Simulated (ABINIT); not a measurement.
# Optical response of Ba2HN

Wanted: where Ba2HN starts to absorb, how strongly, and its refractive index.

Main program and level: ABINIT 10.8.3; DFT, PBE, plane waves with norm-conserving potentials (PseudoDojo), scalar-relativistic, independent-particle linear optical response without local fields.

### 1. The structure

The structure is trigonal, space group R-3m (No. 166). The conventional cell has a = 4.026 Å, b = 4.026 Å, c = 20.493 Å, α = 90.00°, β = 90.00°, γ = 120.00°. Nearest to Ba lie 3 N at 2.77 Å and 3 H at 3.01 Å. N has 6 Ba at 2.77 Å nearest. Nearest to H lie 6 Ba at 3.01 Å. Farther neighbours and most contacts between anions are not listed.

Coordinates:

```cif
data_structure
_symmetry_space_group_name_H-M 'R-3m:H'
_symmetry_Int_Tables_number 166
_cell_length_a 4.0260
_cell_length_b 4.0260
_cell_length_c 20.4930
_cell_angle_alpha 90.000
_cell_angle_beta 90.000
_cell_angle_gamma 120.000
_cell_volume 287.66
loop_
_atom_site_label
_atom_site_type_symbol
_atom_site_symmetry_multiplicity
_atom_site_Wyckoff_symbol
_atom_site_fract_x
_atom_site_fract_y
_atom_site_fract_z
_atom_site_occupancy
Ba1 Ba 6 c 0.00000 0.00000 0.75996 1
N1 N 3 b 0.66667 0.33333 0.83333 1
H1 H 3 a 0.00000 0.00000 0.00000 1
```

### 2. Ground state, bands and velocity matrix elements

First the ground state: is it a metal or has it a gap?

This step: DFT, PBE, plane waves with norm-conserving potentials (PseudoDojo), scalar-relativistic, ground state, bands at fixed density and velocity matrix elements (ABINIT 10.8.3).

Input file run.abi:

```
# ground state, bands on a dense mesh, and the derivatives d/dk of the wave functions
ndtset 3

ngkpt1 7 7 7
shiftk1 0.0 0.0 0.0
tolvrs1 1.0d-12
nband1 17
prtden1 1

iscf2 -2
getden2 1
ngkpt2 9 9 9
shiftk2 0.0 0.0 0.0
kptopt2 1
nband2 53
nbdbuf2 4
tolwfr2 1.0d-14

optdriver3 8
wfk_task3 "wfk_ddk"
prtevk3 1
getwfk3 2
getden3 1
iscf3 -2
ngkpt3 9 9 9
shiftk3 0.0 0.0 0.0
kptopt3 1
nband3 53

nshiftk 1
occopt 3
tsmear 0.001837
ecut 45.0
nstep 80
iomode 3
chksymbreak 0
chkprim 0
chksymtnons 0
acell 3*1.0 Angstrom
rprim
  2.013000000018 1.162206091889 6.831000000000
  -2.013000000018 1.162206091889 6.831000000000
  0.000000000000 -2.324412183779 6.831000000000
natom 4
ntypat 3
znucl 56 7 1
typat 1 1 2 3
xred
  0.759960000000 0.759960000000 0.759960000000
  0.240040000000 0.240040000000 0.240040000000
  0.500000000000 0.500000000000 0.500000000000
  0.000000000000 0.000000000000 0.000000000000
pseudos "Ba.upf, N.upf, H.upf"
```

On the command line:

```bash
> mpirun -n 4 abinit run.abi
```

Numbers of over 12 decimals in the logs are rounded to 6 here.

The program printed:

```text
DATASET    1 : space group R-3 m (#166); Bravais hR (rhombohedral)
 DATASET    2 : space group R-3 m (#166); Bravais hR (rhombohedral)
 DATASET    3 : space group R-3 m (#166); Bravais hR (rhombohedral)
            ngfft          90      90      90
                         0.03499    0.03499    0.03499    0.01749    0.01749    0.03499
                         0.03499    0.01749    0.01749    0.01749    0.00583    0.01749
                         0.01749    0.01749    0.01749    0.01749    0.01749    0.03499
                         0.03499    0.03499    0.03499    0.01749    0.03499    0.03499
                         0.03499    0.01749    0.03499    0.01749    0.00583    0.01749
                         0.01749    0.01749    0.01749    0.03499    0.03499    0.01749
                         0.01646    0.01646    0.01646    0.01646    0.01646    0.01646
                         0.00823    0.00823    0.01646    0.01646    0.01646    0.01646
                         0.00823    0.00823    0.01646    0.01646    0.00823    0.00823
                         0.00823    0.00274    0.00823    0.00823    0.00823    0.00823
                         0.00823    0.00823    0.00823    0.00823    0.01646    0.01646
                         0.01646    0.01646    0.01646    0.01646    0.00823    0.01646
                         0.01646    0.01646    0.01646    0.01646    0.00823    0.01646
                         0.01646    0.01646    0.01646    0.01646    0.01646    0.01646
                         0.00823    0.00823    0.01646    0.01646    0.01646    0.01646
                         0.00823    0.00823    0.01646    0.01646    0.00823    0.00823
[...]
== DATASET  1 ==================================================================
 Real(R)+Recip(G) space primitive vectors, cartesian coordinates (Bohr,Bohr^-1):
 R(1)=  3.8040187  2.1962512 12.9087192  G(1)=  0.1314399  0.0758869  0.0258223
 R(2)= -3.8040187  2.1962512 12.9087192  G(2)= -0.1314399  0.0758869  0.0258223
 R(3)=  0.0000000 -4.3925024 12.9087192  G(3)=  0.0000000 -0.1517738  0.0258223
 Unit cell volume ucvol=  6.4708161E+02 bohr^3
 Angles (23,13,12)=  3.23983589E+01  3.23983589E+01  3.23983589E+01 degrees
 getcut: wavevector=  0.0000  0.0000  0.0000  ngfft=  90  90  90
     iter   Etot(hartree)      deltaE(h)  residm     vres2
 ETOT  1  -66.646248895996    -6.665E+01 4.898E-02 3.015E+04
 ETOT  2  -65.585226120623     1.061E+00 3.191E-02 6.218E+04
 ETOT  3  -67.100239344192    -1.515E+00 1.160E-02 6.858E+03
 ETOT  4  -67.198514364034    -9.828E-02 8.643E-03 1.269E+03
 ETOT  5  -67.196020865851     2.493E-03 2.745E-03 7.473E+02
 ETOT  6  -67.207869531776    -1.185E-02 1.274E-03 6.179E+01
 ETOT  7  -67.208711363382    -8.418E-04 1.290E-03 8.095E-01
 ETOT  8  -67.208742316647    -3.095E-05 4.329E-04 1.537E-01
 ETOT  9  -67.208744099780    -1.783E-06 3.449E-04 8.971E-02
 ETOT 10  -67.208745205299    -1.106E-06 1.190E-04 1.533E-04
 ETOT 11  -67.208745206674    -1.375E-09 7.439E-05 4.485E-05
 ETOT 12  -67.208745207664    -9.893E-10 2.805E-05 1.293E-06
 ETOT 13  -67.208745207687    -2.309E-11 5.598E-05 2.081E-08
 ETOT 14  -67.208745207690    -3.027E-12 8.112E-06 6.946E-11
 ETOT 15  -67.208745207690    -5.542E-13 4.050E-05 6.531E-12
 ETOT 16  -67.208745207688     2.629E-12 5.780E-06 5.409E-13
 At SCF step   16       vres2   =  5.41E-13 < tolvrs=  1.00E-12 =>converged.
 Cartesian components of stress tensor (hartree/bohr^3)
  sigma(1 1)= -2.21251445E-05  sigma(3 2)=  0.00000000E+00
  sigma(2 2)= -2.21251445E-05  sigma(3 1)=  0.00000000E+00
  sigma(3 3)= -3.24718643E-05  sigma(2 1)=  0.00000000E+00
 Mean square residual over all n,k,spin=   22.344E-09; max=  57.796E-07
 Fermi (or HOMO) energy (hartree) =   0.21890   Average Vxc (hartree)=  -0.33103
 Eigenvalues (hartree) for nkpt=  44  k points:
 kpt#   1, nband= 17, wtk=  0.00292, kpt=  0.0000  0.0000  0.0000 (reduced coord)
  -0.79584   -0.78949   -0.29797   -0.23634   -0.23634   -0.23327   -0.23176   -0.23176
  -0.16978    0.08978    0.14240    0.17382    0.17382    0.31846    0.31875    0.32793
   2.00000    2.00000    2.00000    2.00000    2.00000    2.00000    2.00000    2.00000
   2.00000    2.00000    2.00000    2.00000    2.00000    0.00000    0.00000    0.00000
kinetic             :  2.04959272382776E+01
hartree             :  1.14522266658069E+01
xc                  : -1.67869164555029E+01
Ewald energy        : -5.03801996732508E+01
psp_core            :  2.37364328518896E+00
local_psp           : -4.03006599515837E+01
non_local_psp       :  5.93723373316299E+00
internal            : -6.72087451579010E+01
'-kT*entropy'       : -4.97866046937547E-08
total_energy        : -6.72087452076876E+01
total_energy_eV     : -1.82884312495411E+03
 Cartesian components of stress tensor (hartree/bohr^3)
  sigma(1 1)= -2.21251445E-05  sigma(3 2)=  0.00000000E+00
  sigma(2 2)= -2.21251445E-05  sigma(3 1)=  0.00000000E+00
  sigma(3 3)= -3.24718643E-05  sigma(2 1)=  0.00000000E+00
-Cartesian components of stress tensor (GPa)         [Pressure=  7.5241E-01 GPa]
== DATASET  2 ==================================================================
 Real(R)+Recip(G) space primitive vectors, cartesian coordinates (Bohr,Bohr^-1):
 R(1)=  3.8040187  2.1962512 12.9087192  G(1)=  0.1314399  0.0758869  0.0258223
 R(2)= -3.8040187  2.1962512 12.9087192  G(2)= -0.1314399  0.0758869  0.0258223
 R(3)=  0.0000000 -4.3925024 12.9087192  G(3)=  0.0000000 -0.1517738  0.0258223
 Unit cell volume ucvol=  6.4708161E+02 bohr^3
 Angles (23,13,12)=  3.23983589E+01  3.23983589E+01  3.23983589E+01 degrees
 getcut: wavevector=  0.0000  0.0000  0.0000  ngfft=  90  90  90
 Mean square residual over all n,k,spin=   45.793E-16; max=  99.874E-16
 Eigenvalues (hartree) for nkpt=  85  k points:
 kpt#   1, nband= 53, wtk=  0.00137, kpt=  0.0000  0.0000  0.0000 (reduced coord)
  -0.79584   -0.78949   -0.29797   -0.23634   -0.23634   -0.23327   -0.23176   -0.23176
  -0.16978    0.08978    0.14240    0.17382    0.17382    0.31846    0.31875    0.32793
   0.32793    0.36504    0.38997    0.38997    0.40134    0.40134    0.44288    0.46424
   0.47511    0.47511    0.53676    0.61047    0.61047    0.66968    0.66968    0.71967
   0.72846    0.84504    0.85169    0.85257    0.85257    0.94332    0.94332    0.96179
   0.96179    0.97108    0.97906    0.99915    0.99915    1.03305    1.05383    1.05383
   1.06130    1.07100    1.07100    1.09647    1.09647
== DATASET  3 ==================================================================
            ngfft          90      90      90
[...]
0.01646    0.01646    0.01646    0.01646    0.00823    0.01646
                         0.01646    0.01646    0.01646    0.01646    0.01646    0.01646
                         0.00823    0.00823    0.01646    0.01646    0.01646    0.01646
                         0.00823    0.00823    0.01646    0.01646    0.00823    0.00823
                         0.00823    0.00274    0.00823    0.00823    0.00823    0.00823
                         0.00823    0.00823    0.00823    0.00823    0.01646    0.01646
                         0.01646    0.01646    0.01646    0.01646    0.00823    0.01646
                         0.01646    0.01646    0.01646    0.01646    0.00823    0.01646
[shortened to cell, iterations, levels, energies and stress; the echo of variables, forces, comments, warnings and credits are left out]
```

Wall time 17 min (4 MPI ranks of Arm Neoverse V2, shared host); peak memory 0.38 GiB.

This step gave:

```
total energy           : -67.21 Ha
gap on the k-mesh      : 1.137 eV
direct gap on the mesh : 1.348 eV
```

There is a gap, 1.14 eV on this mesh (points off the mesh can give less), so no carriers' term is needed.

### 3. Optical response

The spectrum is a sum over vertical transitions between filled and empty bands at the fixed density, so many empty bands are needed.

This step: DFT, PBE, plane waves with norm-conserving potentials (PseudoDojo), scalar-relativistic, independent-particle linear optical response without local fields (ABINIT 10.8.3).

Input file optic.abi:

```
&FILES
 ddkfile_1 = 'runo_DS3_1_EVK.nc',
 ddkfile_2 = 'runo_DS3_2_EVK.nc',
 ddkfile_3 = 'runo_DS3_3_EVK.nc',
 wfkfile = 'runo_DS2_WFK.nc'
/
&PARAMETERS
 broadening = 0.001837,
 domega = 0.0020212,
 maxomega = 0.80849,
 scissor = 0.0,
 tolerance = 0.002,
 nband_sum = 49
/
&COMPUTATIONS
 num_lin_comp = 2,
 lin_comp = 11, 33,
 num_nonlin_comp = 0,
 num_linel_comp = 0,
 num_nonlin2_comp = 0
/
```

On the command line:

```bash
> optic optic.abi
```

The program printed:

```text

 OPTIC has originally been developed by
 S. Sharma, J. K. Dewhurst and C. Ambrosch-Draxl, Phys. Rev. B 67, 165332 (2003), and
 S. Sharma and C. Ambrosch-Draxl, Physica Scripta T 109 (2004).

 rprimd(bohr)      =   3.80402   2.19625  12.90872
                      -3.80402   2.19625  12.90872
                       0.00000  -4.39250  12.90872
 natom             =       4
 nkpt,mband        =      85      53
 ecut              =  45.00000 Ha
 newocc: new Fermi energy is       0.219045 , with nelect=     26.000000, Number of bisection calls: 31
 Fermi level: 5.9605  (eV)

 fermie            =   0.21904 Ha   5.96051 eV
 Scissor shift     =   0.00000 Ha
 Tolerance on closeness to singularities     =   0.00200 Ha
 Smearing factor      =   0.00184 Ha
 Will use the antiresonant approximation (meaning that the antiresonant terms are neglected)
 Will not perform the bands decomposition
 linear coeffs to be calculated :
 11 33
 non-linear coeffs to be calculated :

 electronic part of electro-optic coeffs to be calculated :

 non-linear coeffs (V2) to be calculated :

 linear optic matrix elements will be printed :0
 optic : Call pmat2cart
 No scissor shift to be applied. Returning to main optic routine.
 optic : Call linopt
  linopt            1           1
 calculated the component:           1           1   of dielectric function
  with broadening:         (0.000000,1.83700000000000009E-003)
 and scissors shift:   0.000000
 energy window:   51.705536      eV   1.900143      Ha
  linopt            3           3
 calculated the component:           3           3   of dielectric function
  with broadening:         (0.000000,1.83700000000000009E-003)
 and scissors shift:   0.000000
 energy window:   51.705536      eV   1.900143      Ha
 optic : Call nlinopt
 optic : Call linelop
 optic : Call nonlinopt

================================================================================

 Calculation completed.
-
program: optic
version: 10.8.3
start_datetime:
end_datetime:
overall_cpu_time:           0.8
overall_wall_time:           0.8
mpi_procs: 1
omp_threads: 1
...
```

Run time: 1.3 s. Hardware: 1 thread; peak memory 0.07 GiB.

Numbers from this step:

| Quantity | Value |
| --- | --- |
| electronic dielectric constant ε∞, mean over x, y and z (by symmetry where fewer were run) | 7.302 |

The Im ε has structure finer than the step of the table below, so its rows give means over 0.5 eV, whole bins alone (the curve runs from 0.0550 to 21.9 eV). Peaks (eV: height): E ∥ x 2.25: 7.46, 2.53: 6.96, 3.13: 7.74, 3.90: 6.99, 4.89: 7.03, 5.83: 5.80, 13.80: 3.66; E ∥ z 2.31: 12.1, 3.19: 9.03, 6.43: 6.30, 6.87: 6.18, 14.24: 3.50, 16.17: 3.03.

Sum at mesh points, not converged in k; values under the direct gap are tails of Lorentzian lines. Im ε against photon energy; means over each step:

```
photon energy (eV)   E ∥ x   E ∥ z
               0.5  0.0349  0.0350
               1.0   0.113   0.113
               1.5    1.28   0.923
               2.0    4.01    3.89
               2.5    6.59    9.96
               3.0    6.84    6.64
               3.5    5.47    5.07
               4.0    5.35    3.09
               4.5    5.16    2.73
               5.0    6.06    3.40
               5.5    4.61    4.35
               6.0    4.46    5.23
               6.5    3.44    5.40
               7.0    3.15    5.54
               7.5    3.27    4.52
               8.0    2.56    2.92
               8.5    2.21    1.32
               9.0    1.57   0.813
               9.5    1.16   0.923
              10.0    1.05   0.914
              10.5   0.974   0.759
              11.0   0.746   0.418
              11.5   0.768   0.447
              12.0    1.01    1.03
              12.5   0.917    1.13
              13.0   0.947    1.01
              13.5    2.56    1.99
              14.0    2.96    2.76
              14.5    2.12    3.01
              15.0    1.96    2.03
              15.5    2.52    1.69
              16.0    2.10    2.33
              16.5    2.13    2.24
              17.0    1.90    2.09
              17.5    1.99    2.45
              18.0    1.96    2.25
              18.5    2.01    1.93
              19.0    2.20    2.56
              19.5    2.11    2.38
              20.0    1.66    1.82
              20.5    1.15   0.893
              21.0   0.934   0.596
              21.5   0.782   0.483
```

The reflectivity at normal incidence has structure finer than the step of the table below, so its rows give means over 1 eV, whole bins alone (the curve runs from 0.0550 to 21.9 eV). Peaks (eV: height): E ∥ x 2.2: 32.9, 3.9: 31.1, 4.9: 31.8, 5.9: 31.9, 20.5: 39.7, 21.1: 45.0, 21.8: 48.1; E ∥ z 2.5: 40.0, 3.2: 37.3, 8.2: 46.7, 14.6: 22.0, 16.2: 18.7, 18.0: 26.0, 21.1: 53.6.

Sum at mesh points, not converged in k. Reflectivity at normal incidence against photon energy; means over each step:

```csv
photon energy (eV),E ∥ x (%),E ∥ z (%)
1,23.5,23.3
2,29.2,32.8
3,28.4,30.4
4,24.6,17.4
5,27.8,18.3
6,25.8,25.1
7,21.0,30.5
8,23.1,40.6
9,18.9,23.2
10,7.50,6.62
11,3.44,2.06
12,4.34,4.81
13,7.40,7.19
14,16.4,14.9
15,12.5,14.8
16,15.4,12.7
17,14.6,14.6
18,16.0,19.3
19,20.1,21.2
20,31.8,40.8
21,35.7,49.3
```

The loss function −Im 1/ε at q → 0 has structure finer than the step of the table below, so its rows give means over 0.5 eV, whole bins alone (the curve runs from 0.0550 to 21.9 eV). Peaks (eV: height): E ∥ x 9.40: 0.902, 10.06: 0.754, 10.45: 0.725, 15.95: 0.515, 18.53: 0.563, 20.68: 0.734, 21.34: 1.03; E ∥ z 8.96: 1.42, 9.18: 1.22, 9.62: 0.954, 10.61: 0.849, 15.34: 0.505, 18.48: 0.586, 21.89: 1.71.

Sum at mesh points, not converged in k; values under the direct gap are tails of Lorentzian lines. Loss function −Im 1/ε at q → 0 against energy loss; means over each step:

```
energy loss (eV)    E ∥ x    E ∥ z
             0.5   6.2e-4   6.2e-4
             1.0  0.00166  0.00168
             1.5   0.0125   0.0101
             2.0   0.0330   0.0189
             2.5   0.0675   0.0849
             3.0   0.0930    0.106
             3.5    0.119    0.190
             4.0    0.145    0.219
             4.5    0.125    0.155
             5.0    0.156    0.127
             5.5    0.205    0.127
             6.0    0.223    0.148
             6.5    0.289    0.169
             7.0    0.307    0.178
             7.5    0.296    0.211
             8.0    0.392    0.259
             8.5    0.457    0.454
             9.0    0.636     1.14
             9.5    0.815    0.880
            10.0    0.675    0.780
            10.5    0.612    0.713
            11.0    0.459    0.338
            11.5    0.305    0.151
            12.0    0.249    0.207
            12.5    0.258    0.241
            13.0    0.136    0.169
            13.5    0.166    0.179
            14.0    0.302    0.217
            14.5    0.416    0.316
            15.0    0.339    0.439
            15.5    0.353    0.444
            16.0    0.433    0.316
            16.5    0.446    0.412
            17.0    0.495    0.420
            17.5    0.466    0.380
            18.0    0.489    0.454
            18.5    0.484    0.496
            19.0    0.453    0.388
            19.5    0.453    0.392
            20.0    0.510    0.358
            20.5    0.624    0.451
            21.0    0.709    0.667
            21.5    0.900     1.09
```

From ε follow the optical constants at some laser and lamp lines:

```csv
wavelength (nm),n x,k x,R (%) x,1/α x,n z,k z,R (%) z,1/α z
1550,2.79,0.012,22.2,11 µm,2.78,0.012,22.2,11 µm
800,3.14,0.243,27.0,261 nm,3.04,0.203,25.7,314 nm
532,3.01,1.112,30.4,38 nm,3.46,1.714,39.4,25 nm
450,2.76,1.257,29.8,28 nm,2.13,1.369,27.0,26 nm
405,2.70,1.377,30.7,23 nm,2.57,1.344,29.4,24 nm
365,2.36,1.032,23.6,28 nm,1.83,1.402,26.7,21 nm
193,1.53,1.362,25.9,11 nm,2.03,1.546,29.9,9.9 nm
```

Below the direct gap, k and the depth come from the tails of the Lorentzian lines, not from transitions.

Rows near the edge hang on the gap, which this functional as a rule makes too small, and phonon-assisted absorption is left out.

### 4. What came out

* electronic dielectric constant ε∞, mean over x, y and z (by symmetry where fewer were run) (independent particles): 7.30

**Reading.** At this level (PBE, independent particles) Ba2HN has a mean ε∞ = 7.30 and n = 2.79 at 1550 nm (E ∥ x). On the mesh the gap is 1.14 eV and the least direct gap 1.35 eV, so on this mesh the band edges lie at different points. The static values by axis are 7.31 (x), 7.28 (z). Excitons and phonon-assisted transitions are missing, and so are local fields; PBE gaps are as a rule too small, which pulls the onset down and ε∞ up. Spin-orbit coupling is left out although heavy atoms are present. The sum runs over mesh points 0.20 Å⁻¹ apart with no interpolation, so peaks are partly noise of the mesh and static values carry its error. Besides steps told in other documents, this task had 1 run with a known fault of program or setting; those not told in a step above aren't shown.

[Logs are printed without paths, hosts, clocks, repeated set-up lines and the standing remarks that a program may print on its own settings, such as how far it seeks lower states.]

[Hosts, paths, dates, database ids (printed as entryN), source tags and the programs' standing remarks are cut or masked in the printed files.]
